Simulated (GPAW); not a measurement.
# Cost against accuracy in the optics of Sb2Au

How far do the settings move the optical read-outs of Sb2Au?

Method: DFT, revPBE, plane-wave PAW (GPAW data sets), scalar-relativistic, RPA, optical limit, in GPAW 26.7.0.

**1. Starting point**

It takes space group Fm-3m (No. 225, cubic). Conventional cell: a = 6.656 Å, b = 6.656 Å, c = 6.656 Å, α = 90.00°, β = 90.00°, γ = 90.00°. Nearest to Au lie 8 Sb at 2.88 Å. Sb has 4 Au at 2.88 Å nearest. Farther neighbours are not listed.

As a file:

```cif
data_structure
_symmetry_space_group_name_H-M 'Fm-3m'
_symmetry_Int_Tables_number 225
_cell_length_a 6.6560
_cell_length_b 6.6560
_cell_length_c 6.6560
_cell_angle_alpha 90.000
_cell_angle_beta 90.000
_cell_angle_gamma 90.000
_cell_volume 294.88
loop_
_atom_site_label
_atom_site_type_symbol
_atom_site_symmetry_multiplicity
_atom_site_Wyckoff_symbol
_atom_site_fract_x
_atom_site_fract_y
_atom_site_fract_z
_atom_site_occupancy
Au1 Au 4 a 0.00000 0.00000 0.00000 1
Sb1 Sb 8 c 0.25000 0.25000 0.75000 1
```

**2. Ground state**

The self-consistent density comes first; it also tells whether there is a gap, which decides the occupations and the need for a Drude term.

This step: DFT, revPBE, plane-wave PAW (GPAW data sets), scalar-relativistic, ground state (GPAW 26.7.0).

gs.py reads:

```python
from ase import Atoms
from ase.dft.bandgap import bandgap
from gpaw import GPAW, PW, FermiDirac

atoms = Atoms(['Au', 'Sb', 'Sb'],
              cell=[[0.000000000000, 3.328000000000, 3.328000000000],
                    [3.328000000000, 0.000000000000, 3.328000000000],
                    [3.328000000000, 3.328000000000, 0.000000000000]],
              scaled_positions=[[0.000000000000, 0.000000000000, 0.000000000000],
                                [0.750000000000, 0.750000000000, 0.750000000000],
                                [0.250000000000, 0.250000000000, 0.250000000000]],
              pbc=[True, True, True])
atoms.calc = GPAW(mode=PW(400), xc='revPBE', kpts={'size': (6, 6, 6), 'gamma': True},
                  occupations=FermiDirac(0.05), maxiter=150, txt='gs.txt')
print('energy (eV)', atoms.get_potential_energy())
print('Fermi level (eV)', atoms.calc.get_fermi_level())
print('valence electrons', atoms.calc.get_number_of_electrons())
print('gap (eV)', bandgap(atoms.calc, output=None)[0])
print('direct gap (eV)', bandgap(atoms.calc, direct=True, output=None)[0])
atoms.calc.write('gs.gpw')
```

Started as:

```bash
> OMP_NUM_THREADS=1 python gs.py
```

Numbers of over 12 decimals in the logs are rounded to 6 here.

The program printed:

```text
__  _  _
 | _ |_)|_||  |
 |__||  | ||/\| - 26.7.0

Versions:
  Python: 3.12.14
  ASE:    3.29.0
  Numpy:  2.5.5
  Scipy:  1.18.1
  Libxc:  7.0.0

Input parameters:
  mode=PW(ecut=400.0),
  kpts=MonkhorstPack(size=(6, 6, 6), gamma=True),
  maxiter=150,
  occupations=Occupations(name='fermi-dirac', width=0.05, fixmagmom=False),
  xc=XC(name='revPBE')

Diagonalizing LCAO Hamiltonian
Converting LCAO to pw mode

[...]
| band index |      eig [eV] | occ [0-2] |
|          0 |       -20.981 |     2.000 |
|        ... |               |           |
|         12 |         2.073 |     2.000 |
|         13 |         2.073 |     2.000 |
[...]
|         25 |        11.356 |     0.000 |
|         26 |        11.356 |     0.000 |

No gap
No difference between direct/indirect transitions

--- standard output ---
energy (eV) -10.145277
Fermi level (eV) 8.843505
valence electrons 41.0
gap (eV) 0.0
direct gap (eV) 0.0
[key lines of the parts left out:]
Converged in 9 steps
Free energy:     -10.152226
dipole moment: (-23.017985, -23.017985, -23.017985)  # |e|*Ang
```

Wall time 12 s (1 thread of Intel Xeon Platinum 8488C (Sapphire Rapids), shared host); peak memory 0.16 GiB.

Numbers from this step:

```
energy       : -10.15 eV
Fermi energy : 8.844 eV
electrons    : 41
```

There are states at the Fermi level within the smearing, so the occupations stay smeared and the carriers get a Drude term.

**3. Bands for the response**

The response needs many more empty bands than the density does.

This step: DFT, revPBE, plane-wave PAW (GPAW data sets), scalar-relativistic, bands at fixed density (GPAW 26.7.0).

nscf.py reads:

```python
from ase.dft.bandgap import bandgap
from gpaw import GPAW, FermiDirac

calc = GPAW('gs.gpw').fixed_density(kpts={'size': (12, 12, 12), 'gamma': True}, nbands=63, convergence={'bands': 57},
                                    occupations=FermiDirac(0.05), txt='nscf.txt')
print('gap (eV)', bandgap(calc, output=None)[0])
print('direct gap (eV)', bandgap(calc, direct=True, output=None)[0])
print('top band over the Fermi level (eV)', min(calc.get_eigenvalues(kpt=k)[56] for k in range(len(calc.get_ibz_k_points()))) - calc.get_fermi_level())
calc.write('full.gpw', mode='all')
```

Started as:

```bash
> OMP_NUM_THREADS=1 python nscf.py
```

The program printed:

```text
Diagonalizing LCAO Hamiltonian
Converting LCAO to pw mode
convergence criteria:
- Maximum integral of absolute [eigenst]ate change: 4e-08 eV^2 / valence electron
maximum number of iterations: 150

SCF iterations
|iter     |      energy | eigst |  dens |
|iter:   1||             | +3.33 |       |
|iter:   2||             | +2.17 |       |
|iter:   3||             | +1.18 |       |
[...]
|iter:  13||             | -6.36 |       |
|iter:  14||             | -6.98 |       |
|iter:  15||             | -7.43c|       |
SCF steps: 15
  __  _  _
 | _ |_)|_||  |
 |__||  | ||/\| - 26.7.0

Versions:
  Python: 3.12.14
  ASE:    3.29.0
  Numpy:  2.5.5
  Scipy:  1.18.1
  Libxc:  7.0.0

Input parameters:
  mode=PW(ecut=400.0),
  convergence={'bands': 57},
  gpts=array([24, 24, 24]),
  kpts=MonkhorstPack(size=(12, 12, 12), gamma=True),
  maxiter=150,
  nbands=63,
  occupations=Occupations(name='fermi-dirac', width=0.05, fixmagmom=False),
  parallel={},
  xc=XC(name='revPBE')

--- standard output ---
gap (eV) 0.0
direct gap (eV) 0.0
top band over the Fermi level (eV) 26.833533
```

Elapsed: 3 min, on 1 thread; peak memory 0.28 GiB.

**4. Dielectric function, RPA**

Transitions between filled and empty bands, summed over the zone, give the optical response, so mesh, band count and broadening shape it.

The induced potential is part of this response.

This step: DFT, revPBE, plane-wave PAW (GPAW data sets), scalar-relativistic, RPA, optical limit (GPAW 26.7.0).

df.py reads:

```python
from gpaw.response.df import DielectricFunction

df = DielectricFunction('full.gpw', frequencies={'type': 'nonlinear', 'domega0': 0.03, 'omega2': 8},
                        ecut=30,
                        eta=0.1,
                        nbands=57,
                        rate=0.1,
                        txt='df.txt')
for direction in ['x']:
    df.get_dielectric_function(xc='RPA', direction=direction, filename=f'df_{direction}.csv')
```

Started as:

```bash
> OMP_NUM_THREADS=1 python df.py
```

The program printed:

```text
Using integrator: PointIntegrator
NonLinearFrequencyDescriptor(from 0.000 to 60.499 eV, 489 points)
Nonperiodic BCs:  [False False False]
Using integrator: PointIntegrator
NonLinearFrequencyDescriptor(from 0.000 to 60.499 eV, 489 points)
Nonperiodic BCs:  [False False False]
Using integrator: PointIntegrator

Calculating chi0 body with:
    Ground state adapter containing:
    Number of spins: 1
    Number of kpoints: 1728
    Number of irreducible kpoints: 72
    Number of completely occupied states: 17
    Number of partially occupied states: 23

[...]
Integral kind: spectral function wings

Calculating drude chi0 with:
    Number of frequency points:489
    Plasma frequency decay rate: 0.1 eV

    Ground state adapter containing:
    Number of spins: 1
    Number of kpoints: 1728
    Number of irreducible kpoints: 72
    Number of completely occupied states: 17
    Number of partially occupied states: 23

Symmetries of q_c:
    Direct symmetries (Uq -> q): 48
    Indirect symmetries (TUq -> q): 0
In total 48 allowed symmetries.

72 groups of equivalent kpoints. 95.833333% reduction.

Integral kind: intraband
Plasma frequency:
[[8.85+0.j 0.  +0.j 0.  -0.j]
 [0.  +0.j 8.85+0.j 0.  -0.j]
 [0.  -0.j 0.  -0.j 8.85+0.j]]
```

It took 48 s on 1 thread; peak memory 0.29 GiB.

Read-outs, printed or worked out from the files:

| Item | Value |
| --- | --- |
| centre of weight of the strongest loss peak in the window | 18.38 eV |

Sum at mesh points, not converged in k. The Im ε, E ∥ x by photon energy; read off at these points:

photon energy (eV), Im ε, E ∥ x and a bar:
```
      1.0         45 ###########################
      1.1         49 ##############################
      2.0         28 #################
      3.0         11 #######
      4.0         15 #########
      5.0          6 ####
      6.0          4 ###
      7.0          3 #
      8.0          2 #
      9.0          1 #
     10.0          1 
     11.0          1 
     12.0          1 
     13.0          1 
     14.0          1 
     15.0          1 
     16.0          1 
     17.0          0 
     18.0          0 
     19.0          0 
     20.0          0 
     21.0          0 
     22.0          0 
     23.0          0 
     24.0          0
```

**5. Carrier damping, 0.01 eV**

The Drude term's damping is changed.

Edit df.py of step 4 so:

```diff
@@ -6,3 +6,3 @@
                         nbands=57,
-                        rate=0.1,
+                        rate=0.01,
                         txt='df.txt')
```

Started as:

```bash
> OMP_NUM_THREADS=1 python df.py
```

The program printed:

```text
Using integrator: PointIntegrator
NonLinearFrequencyDescriptor(from 0.000 to 60.499 eV, 489 points)
Nonperiodic BCs:  [False False False]
Using integrator: PointIntegrator
NonLinearFrequencyDescriptor(from 0.000 to 60.499 eV, 489 points)
Nonperiodic BCs:  [False False False]
Using integrator: PointIntegrator

Calculating chi0 body with:
    Ground state adapter containing:
    Number of spins: 1
    Number of kpoints: 1728
    Number of irreducible kpoints: 72
    Number of completely occupied states: 17
    Number of partially occupied states: 23

[...]
Integral kind: spectral function wings

Calculating drude chi0 with:
    Number of frequency points:489
    Plasma frequency decay rate: 0.01 eV

    Ground state adapter containing:
    Number of spins: 1
    Number of kpoints: 1728
    Number of irreducible kpoints: 72
    Number of completely occupied states: 17
    Number of partially occupied states: 23

Symmetries of q_c:
    Direct symmetries (Uq -> q): 48
    Indirect symmetries (TUq -> q): 0
In total 48 allowed symmetries.

72 groups of equivalent kpoints. 95.833333% reduction.

Integral kind: intraband
Plasma frequency:
[[8.85+0.j 0.  +0.j 0.  -0.j]
 [0.  +0.j 8.85+0.j 0.  -0.j]
 [0.  -0.j 0.  -0.j 8.85+0.j]]
```

Wall time 59 s (1 thread); peak memory 0.29 GiB.

This step gave:

| Item | Value |
| --- | --- |
| centre of weight of the strongest loss peak in the window | 18.37 eV |

The Im ε has structure finer than the step of the table below, so its rows give means over 1 eV, whole bins alone (the curve runs from 0.305 to 25.0 eV). Peaks (eV: height): carrier damping, 0.01 eV 0.8: 34.7, 1.2: 41.7, 4.0: 15.0.

The runs together. The Im ε by photon energy; means over each step:

```tsv
photon energy (eV)	base run	carrier damping, 0.01 eV
1	58.2	34.3
2	25.4	23.4
3	10.7	10.2
4	11.6	11.4
5	6.28	6.17
6	4.33	4.26
7	2.65	2.61
8	1.95	1.92
9	1.43	1.41
10	0.928	0.914
11	0.882	0.871
12	0.820	0.812
13	0.804	0.797
14	0.687	0.682
15	0.650	0.646
16	0.490	0.486
17	0.413	0.410
18	0.336	0.333
19	0.263	0.261
20	0.232	0.231
21	0.214	0.213
22	0.196	0.194
23	0.189	0.187
24	0.165	0.164
```

The centre of weight of the strongest loss peak stays at 18.4 eV, at about the same cost with the bands' step included (this step alone took 59 s, against 48 s).

**6. One more variant**

In this try the input is made faulty on purpose, to show what that does.

Edit df.py of step 5 so:

```diff
@@ -4,5 +4,5 @@
                         ecut=30,
-                        eta=0.1,
+                        eta=2.0,
                         nbands=57,
-                        rate=0.01,
+                        rate=0.1,
                         txt='df.txt')
```

Started as:

```bash
> OMP_NUM_THREADS=1 python df.py
```

The program printed:

```text
Using integrator: PointIntegrator
NonLinearFrequencyDescriptor(from 0.000 to 60.499 eV, 489 points)
Nonperiodic BCs:  [False False False]
Using integrator: PointIntegrator
NonLinearFrequencyDescriptor(from 0.000 to 60.499 eV, 489 points)
Nonperiodic BCs:  [False False False]
Using integrator: PointIntegrator

Calculating chi0 body with:
    Ground state adapter containing:
    Number of spins: 1
    Number of kpoints: 1728
    Number of irreducible kpoints: 72
    Number of completely occupied states: 17
    Number of partially occupied states: 23

    Linear response parametrization:
    q_c: [0.0, 0.0, 0.0]
    Number of frequency points: 489
    Planewave cutoff: 30.0
    Number of bands: 57
    Number of planewaves: 27
    Broadening (eta): 2.0

Integrating chi0 body.

Symmetries of q_c:
    Direct symmetries (Uq -> q): 48
    Indirect symmetries (TUq -> q): 0
In total 48 allowed symmetries.

72 groups of equivalent kpoints. 95.833333% reduction.

Integral kind: spectral function

Calculating chi0 optical extensions with:
    Ground state adapter containing:
    Number of spins: 1
    Number of kpoints: 1728
    Number of irreducible kpoints: 72
    Number of completely occupied states: 17
    Number of partially occupied states: 23

    Linear response parametrization:
    Number of frequency points: 489
    Planewave cutoff: 30.0
    Number of bands: 57
    Number of planewaves: 27
    Broadening (eta): 2.0
Integrating chi0 head and wings.

Symmetries of q_c:
    Direct symmetries (Uq -> q): 48
    Indirect symmetries (TUq -> q): 0
In total 48 allowed symmetries.

72 groups of equivalent kpoints. 95.833333% reduction.

Integral kind: spectral function wings

Calculating drude chi0 with:
    Number of frequency points:489
    Plasma frequency decay rate: 0.1 eV

    Ground state adapter containing:
    Number of spins: 1
    Number of kpoints: 1728
    Number of irreducible kpoints: 72
    Number of completely occupied states: 17
    Number of partially occupied states: 23

Symmetries of q_c:
    Direct symmetries (Uq -> q): 48
    Indirect symmetries (TUq -> q): 0
In total 48 allowed symmetries.

72 groups of equivalent kpoints. 95.833333% reduction.

Integral kind: intraband
Plasma frequency:
[[8.85+0.j 0.  +0.j 0.  -0.j]
 [0.  +0.j 8.85+0.j 0.  -0.j]
 [0.  -0.j 0.  -0.j 8.85+0.j]]
```

Elapsed: 47 s, on 1 thread; peak memory 0.29 GiB.

The run finished. A setting was moved off its sound value on purpose, so it serves as a test and not as the result.

The fault put into the input: a broadening of electronvolts.

The base run's input doesn't have this fault.

The centre of weight of the strongest loss peak goes from 18.4 to 18.0 eV, at about the same cost with the bands' step included (this step alone took 47 s, against 48 s). The lines are 2 eV wide here and 0.1 eV there, which moves peaks by itself.

The runs together. The Im ε by photon energy; read off at these points:

```tsv
photon energy (eV)	sound run	this run
1.0	44.5	22.4
1.1	49.4	19.0
2.0	27.6	11.0
3.0	10.8	8.88
4.0	14.9	7.20
5.0	6.33	5.66
6.0	4.27	4.33
7.0	2.58	3.29
8.0	1.95	2.52
9.0	1.46	1.95
10.0	0.842	1.55
11.0	0.871	1.28
12.0	0.766	1.09
13.0	0.783	0.945
14.0	0.645	0.826
15.0	0.619	0.719
16.0	0.502	0.619
17.0	0.414	0.532
18.0	0.337	0.457
19.0	0.260	0.395
20.0	0.228	0.347
21.0	0.218	0.309
22.0	0.198	0.279
23.0	0.193	0.254
24.0	0.160	0.234
```

**7. Fewer bands**

Transitions reach only as high as the empty bands summed, and the bands left out also lower the static response.

Edit df.py of step 6 so:

```diff
@@ -4,4 +4,4 @@
                         ecut=30,
-                        eta=2.0,
-                        nbands=57,
+                        eta=0.1,
+                        nbands=33,
                         rate=0.1,
```

Started as:

```bash
> OMP_NUM_THREADS=1 python df.py
```

The program printed:

```text
Using integrator: PointIntegrator
NonLinearFrequencyDescriptor(from 0.000 to 45.181 eV, 452 points)
Nonperiodic BCs:  [False False False]
Using integrator: PointIntegrator
NonLinearFrequencyDescriptor(from 0.000 to 45.181 eV, 452 points)
Nonperiodic BCs:  [False False False]
Using integrator: PointIntegrator

Calculating chi0 body with:
    Ground state adapter containing:
    Number of spins: 1
    Number of kpoints: 1728
    Number of irreducible kpoints: 72
    Number of completely occupied states: 17
    Number of partially occupied states: 23

[...]
Integral kind: spectral function wings

Calculating drude chi0 with:
    Number of frequency points:452
    Plasma frequency decay rate: 0.1 eV

    Ground state adapter containing:
    Number of spins: 1
    Number of kpoints: 1728
    Number of irreducible kpoints: 72
    Number of completely occupied states: 17
    Number of partially occupied states: 23

Symmetries of q_c:
    Direct symmetries (Uq -> q): 48
    Indirect symmetries (TUq -> q): 0
In total 48 allowed symmetries.

72 groups of equivalent kpoints. 95.833333% reduction.

Integral kind: intraband
Plasma frequency:
[[8.85+0.j 0.  +0.j 0.  -0.j]
 [0.  +0.j 8.85+0.j 0.  -0.j]
 [0.  -0.j 0.  -0.j 8.85+0.j]]
```

Run time: 30 s. Hardware: 1 thread; peak memory 0.28 GiB.

The runs together. Im ε against photon energy; read off at these points:

```tsv
photon energy (eV)	base run	fewer bands
1.0	44.5	44.5
1.1	49.4	49.3
2.0	27.6	27.5
3.0	10.8	10.7
4.0	14.9	14.7
5.0	6.33	6.29
6.0	4.27	4.33
7.0	2.58	2.60
8.0	1.95	1.96
9.0	1.46	1.50
10.0	0.842	0.862
11.0	0.871	0.894
12.0	0.766	-
13.0	0.783	-
14.0	0.645	-
15.0	0.619	-
16.0	0.502	-
17.0	0.414	-
18.0	0.337	-
19.0	0.260	-
20.0	0.228	-
21.0	0.218	-
22.0	0.198	-
23.0	0.193	-
24.0	0.160	-
```

**8. ALDA kernel**

The adiabatic LDA kernel adds short-range exchange and correlation to the response; in crystals it binds no excitons.

This step: DFT, revPBE, plane-wave PAW (GPAW data sets), scalar-relativistic, linear-response TDDFT with the ALDA kernel, optical limit (GPAW 26.7.0).

df.py reads:

```python
from gpaw.response.df import DielectricFunction

df = DielectricFunction('full.gpw', frequencies={'type': 'nonlinear', 'domega0': 0.03, 'omega2': 8},
                        ecut=30,
                        eta=0.1,
                        nbands=57,
                        rate=0.1,
                        txt='df.txt')
for direction in ['x']:
    df.get_dielectric_function(xc='ALDA', direction=direction, filename=f'df_{direction}.csv')
```

Started as:

```bash
> OMP_NUM_THREADS=1 python df.py
```

The program printed:

```text
Using integrator: PointIntegrator
NonLinearFrequencyDescriptor(from 0.000 to 60.499 eV, 489 points)
Nonperiodic BCs:  [False False False]
Using integrator: PointIntegrator
NonLinearFrequencyDescriptor(from 0.000 to 60.499 eV, 489 points)
Nonperiodic BCs:  [False False False]
Using integrator: PointIntegrator

Calculating chi0 body with:
    Ground state adapter containing:
    Number of spins: 1
    Number of kpoints: 1728
    Number of irreducible kpoints: 72
    Number of completely occupied states: 17
    Number of partially occupied states: 23

[...]
Integral kind: spectral function wings

Calculating drude chi0 with:
    Number of frequency points:489
    Plasma frequency decay rate: 0.1 eV

    Ground state adapter containing:
    Number of spins: 1
    Number of kpoints: 1728
    Number of irreducible kpoints: 72
    Number of completely occupied states: 17
    Number of partially occupied states: 23

Symmetries of q_c:
    Direct symmetries (Uq -> q): 48
    Indirect symmetries (TUq -> q): 0
In total 48 allowed symmetries.

72 groups of equivalent kpoints. 95.833333% reduction.

Integral kind: intraband
Plasma frequency:
[[8.85-0.j 0.  -0.j 0.  +0.j]
 [0.  -0.j 8.85-0.j 0.  +0.j]
 [0.  +0.j 0.  +0.j 8.85-0.j]]
```

Run time: 49 s. Hardware: 1 thread; peak memory 0.53 GiB.

Numbers from this step:

| Item | Value |
| --- | --- |
| centre of weight of the strongest loss peak in the window | 18.44 eV |

The runs together. Im ε against photon energy; read off at these points:

```tsv
photon energy (eV)	base run	ALDA kernel
1.0	44.5	44.7
1.1	49.4	49.6
2.0	27.6	27.7
3.0	10.8	11.4
4.0	14.9	15.4
5.0	6.33	6.51
6.0	4.27	4.20
7.0	2.58	2.55
8.0	1.95	1.95
9.0	1.46	1.45
10.0	0.842	0.858
11.0	0.871	0.889
12.0	0.766	0.779
13.0	0.783	0.804
14.0	0.645	0.675
15.0	0.619	0.583
16.0	0.502	0.504
17.0	0.414	0.420
18.0	0.337	0.344
19.0	0.260	0.264
20.0	0.228	0.234
21.0	0.218	0.221
22.0	0.198	0.203
23.0	0.193	0.201
24.0	0.160	0.168
```

The centre of weight of the strongest loss peak stays at 18.4 eV, at about the same cost with the bands' step included (this step alone took 49 s, against 48 s).

The most distinct maxima of the Im ε (base run) lie at 1.14 and 3.98 eV, the highest at 1.14 eV. 

**9. Summary of results**

```
centre of weight of the strongest loss peak in the window, first axis : 18.4 eV
```

The centre of weight of the loss peak changes by under 1 % in “ALDA kernel” and “carrier damping, 0.01 eV”. The carriers' damping of 0.1 eV is typed, not computed; it shapes the response at the lowest energies. Spin-orbit coupling is left out although heavy atoms are present. In this version of GPAW the matrix elements of the optical limit are incomplete, which can lower ε − 1 by up to a tenth where first-row anions or d states rule, and shift it by more in d metals. GPAW's carrier term has the form −ωp²/(ω + i·rate)², which damps like twice the rate and fails at low energy, so the curves leave the lowest energies out. In the base run the sum runs over mesh points 0.14 Å⁻¹ apart with no interpolation, so peaks are partly noise of the mesh, and the Drude plasma energy, a sum over the Fermi surface, isn't converged.

[Machine, clock and banner lines and Python warnings are left out of the logs.]

[Logs are printed without paths, hosts, clocks, repeated set-up lines and the standing remarks that a program may print on its own settings, such as how far it seeks lower states.]

[Hosts, paths, dates, database ids (printed as entryN), source tags and the programs' standing remarks are cut or masked in the printed files.]
